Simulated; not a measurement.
# B_Si-H in Si (Fd-3m), charge 0, part 2 of 2

Aim: the structure, spin and electronic states of B_Si-H in Si (Fd-3m) with charge 0. The model is a cell of 64 host atoms with 1 B put on a site of the host and 1 H added.

Plane-wave PAW DFT, r2SCAN; relaxation and single points of a defect supercell.

So far. Step 3 (Single point on the relaxed structure): Under r2SCAN at the first k-point of a 2×2×2 shifted mesh, the highest filled state is spread over 63 of 65 atoms, and the lowest empty one, 1.22 eV above it, is spread over 28 of 65 atoms.

**3. Single point on the relaxed structure (continued)**

Smooth density of the lowest empty band in the ac plane at fractional y = 0.500, through the centre, with atoms of Si and B within 0.45 Å of it.

Ten steps, logarithmic in the rise over the least value, from '_' (0.00 Å⁻³) to '@' (0.11 Å⁻³), each cell a mean:
```
::----::........________..::::....::....________________..::::
----::::::::::....______........::::............________..::--
....::----==--::..______________..................________....
__..::--======--::......____________..::::::::........________
__..::--==++==--........__________....::::::::......__________
__....::------..........................::::..________________
______..........::::------::::................________________
__________......::--======--::..______..................______
________........::--======::....::......................______
........______..::--==--::..==++++==::..__________....______..
::::..________..::::::....++##%%%%**--____________________....
__......______..........--##@@@@%%++::..........________......
..::::..______......__..==**%%%%**==----::::....________......
..::::............____..--========++++====--....__________....
__..................__......__..--==++====--..________________
____....::::::::::......______..::--====--::..__......________
____....::::::::........______..::::::::::..____......________
____......::..______....______..........________....__________
..____........______....________________......____............
________......____........______________............::::::....
____________________......______________....____..::::--::::..
........______________________......____________..::::::::::..
::::::..__________________..........____________....::::......
..----::________________......__......__________..............
```
Columns run along a (10.9 Å), rows up along c (10.9 Å). Atoms in or near the plane, at fractional coordinates: Si at (0.00, 0.00), Si at (0.25, 0.25), Si at (0.00, 0.50), Si at (0.25, 0.75), Si at (0.50, 0.00), Si at (0.75, 0.25), B at (0.52, 0.48), Si at (0.75, 0.74).

ELF in the ac plane at fractional y = 0.500, through the centre, with atoms of Si and B within 0.45 Å of it. It is the smooth field of the valence electrons, not physical close to the nuclei.

Values, 13 rows by 16 columns, each cell a mean:
```
0.50 0.70 0.34 0.08 0.06 0.23 0.65 0.56 0.48 0.71 0.36 0.08 0.06 0.24 0.67 0.57
0.48 0.52 0.53 0.54 0.50 0.52 0.52 0.52 0.49 0.55 0.52 0.49 0.44 0.50 0.53 0.52
0.06 0.25 0.69 0.57 0.49 0.70 0.35 0.09 0.07 0.26 0.68 0.59 0.51 0.69 0.33 0.09
0.03 0.22 0.65 0.47 0.41 0.66 0.30 0.03 0.03 0.26 0.66 0.45 0.40 0.67 0.32 0.05
0.34 0.42 0.58 0.62 0.58 0.54 0.25 0.16 0.17 0.41 0.67 0.68 0.62 0.64 0.46 0.37
0.58 0.72 0.38 0.14 0.10 0.12 0.49 0.69 0.53 0.66 0.39 0.18 0.14 0.28 0.67 0.66
0.35 0.64 0.32 0.04 0.02 0.08 0.38 0.51 0.22 0.69 0.37 0.05 0.02 0.19 0.62 0.41
0.63 0.70 0.43 0.26 0.25 0.38 0.54 0.68 0.67 0.77 0.48 0.27 0.21 0.32 0.63 0.67
0.23 0.35 0.64 0.70 0.64 0.76 0.48 0.26 0.27 0.41 0.69 0.72 0.63 0.68 0.41 0.25
0.02 0.17 0.60 0.44 0.34 0.64 0.37 0.05 0.03 0.21 0.64 0.42 0.35 0.64 0.31 0.04
0.12 0.27 0.62 0.65 0.58 0.73 0.40 0.14 0.11 0.27 0.65 0.64 0.58 0.71 0.37 0.15
0.60 0.63 0.46 0.35 0.34 0.44 0.58 0.62 0.59 0.61 0.46 0.37 0.35 0.43 0.60 0.64
0.41 0.67 0.33 0.05 0.04 0.21 0.64 0.49 0.41 0.67 0.33 0.05 0.04 0.22 0.65 0.48
```
Columns run along a (10.9 Å), rows up along c (10.9 Å). Atoms in or near the plane, at fractional coordinates: Si at (0.00, 0.00), Si at (0.25, 0.25), Si at (0.00, 0.50), Si at (0.25, 0.75), Si at (0.50, 0.00), Si at (0.75, 0.25), B at (0.52, 0.48), Si at (0.75, 0.74).

**4. A twin run**

A result that moves with a numerical setting isn't converged in it, so settings are changed against the first run's last step.

q0.try0/input.yaml reads:

```yaml
crystal:
  lattice:
    - [10.88849286, 0.0, 0.0]
    - [0.0, 10.88849286, 0.0]
    - [0.0, 0.0, 10.88849286]
  atoms:
    - { symbol: Si, position: [-0.00025359, 0.000353, -0.00035315] }
    - { symbol: Si, position: [-0.00022271, 0.25088311, 0.2499895] }
[... 13 atom lines left out ...]
    - { symbol: Si, position: [0.36067415, 0.36125929, 0.6387685] }
[... 2 atom lines left out ...]
    - { symbol: Si, position: [0.25494031, 0.50174664, 0.25331651] }
[... 3 atom lines left out ...]
    - { symbol: Si, position: [0.389009, 0.61747176, 0.38254186] }
[... 4 atom lines left out ...]
    - { symbol: Si, position: [0.25494904, 0.74668381, 0.49828506] }
[... 5 atom lines left out ...]
    - { symbol: Si, position: [0.50116368, 0.25554228, 0.25330426] }
[... 3 atom lines left out ...]
    - { symbol: Si, position: [0.61691133, 0.3896058, 0.38251079] }
[... 5 atom lines left out ...]
    - { symbol: Si, position: [0.74608499, 0.25554517, 0.49828444] }
[... 12 atom lines left out ...]
    - { symbol: B, position: [0.51681736, 0.5173837, 0.48267272] }
    - { symbol: Si, position: [0.50115157, 0.74667876, 0.74445181] }
    - { symbol: Si, position: [0.74608937, 0.50173973, 0.7444464] }
[... 1 atom line left out ...]
    - { symbol: Si, position: [0.61699723, 0.61758988, 0.61036243] }
[... 3 atom lines left out ...]
    - { symbol: H, position: [0.44586426, 0.44626908, 0.55444301] }
  host:
    repeats: [2, 2, 2]
    atoms:
      - { symbol: Si, position: [0.0, 0.0, 0.0] }
      - { symbol: Si, position: [0.0, 0.5, 0.5] }
      # ... 6 more atoms of the perfect host
basis:
  ecutwfc: "18.4 Ry"
  xc_grid: 2
hamiltonian:
  xc: r2scan
kpoints:
  mp_grid: { grid: [1, 1, 1] }
scf:
  occupations: { method: fermi_dirac, width: 0.01 }
  initial_density: { chi_scale: 0.1 }
  max_iter: 100
output:
  forces: true
  eigenvalues: true
  charged_corrections:
    epsilon: 13.23
    static_epsilon: 13.23
    defect_position: [0.5, 0.5, 0.5]
```

Run with:

```
$ dft run input.yaml --threads 4 --pin off --max-ram 8478MiB --backend cpu --events-out ev --progress --plain --runs-dir out
```

It took 3 s on 4 threads of Intel Xeon 6975P-C (Granite Rapids), shared host; peak memory 0.87 GiB; 11 s of CPU time.

The run converged with other settings, drawn as a test and not checked for convergence; the results below rest on the first set.

What was changed: basis.ecutwfc = "18.4 Ry" (was 500) and scf.initial_density.chi_scale = 0.1.

Its energy stands 4.581 eV above that of the sound run.

**5. Summary of results**

| Item | Value |
| --- | --- |
| charge | 0 |
| total moment | none, the run has no spin polarisation |
| energy gained in the first finished relaxation of this state as set up | 4.11 eV, from the start as set up |
| largest displacement from the places given at the start | 0.32 Å |
| atoms nearest to the centre | B 0.32, H 1.02, Si 2.17, Si 2.17, Si 2.18, Si 2.62 Å |
| highest filled state at the first k-point | spread over 63 of 65 atoms |
| lowest empty state at the first k-point | 1.22 eV above it, spread over 28 of 65 atoms |

What this shows: At charge 0 the cell relaxes by 4.11 eV from its start (a figure that depends in part on that start) in its first finished relaxation; after the last one (r2SCAN) atoms stand up to 0.32 Å from the places given at the start; at the first k-point the highest filled state is spread over 63 of 65 atoms and the lowest empty one lies 1.22 eV above it. place-levels (r2SCAN) holds charge 0 at 0 μB (lowest) and 2 μB (1.17 eV over the lowest). The energy fell by 4.114 eV from the randomly displaced start; against the sites as typed, B57 ends farthest off, by 0.32 Å, once the mean shift is taken out. What this leaves open: r2SCAN makes the gap too small and tends to spread out bound carriers.

[Logs are printed without paths, hosts, clocks, repeated set-up lines and the standing remarks that a program may print on its own settings, such as how far it seeks lower states.]

[Hosts, paths, dates, database ids (printed as entryN), source tags and the programs' standing remarks are cut or masked in the printed files.]

[A defect's name tells the site on which it was built; relaxed atoms can leave that site.]

[For some hosts the program warned that the k-mesh of the response run may be too coarse for force constants and the static dielectric constant; such warnings are not shown here.]
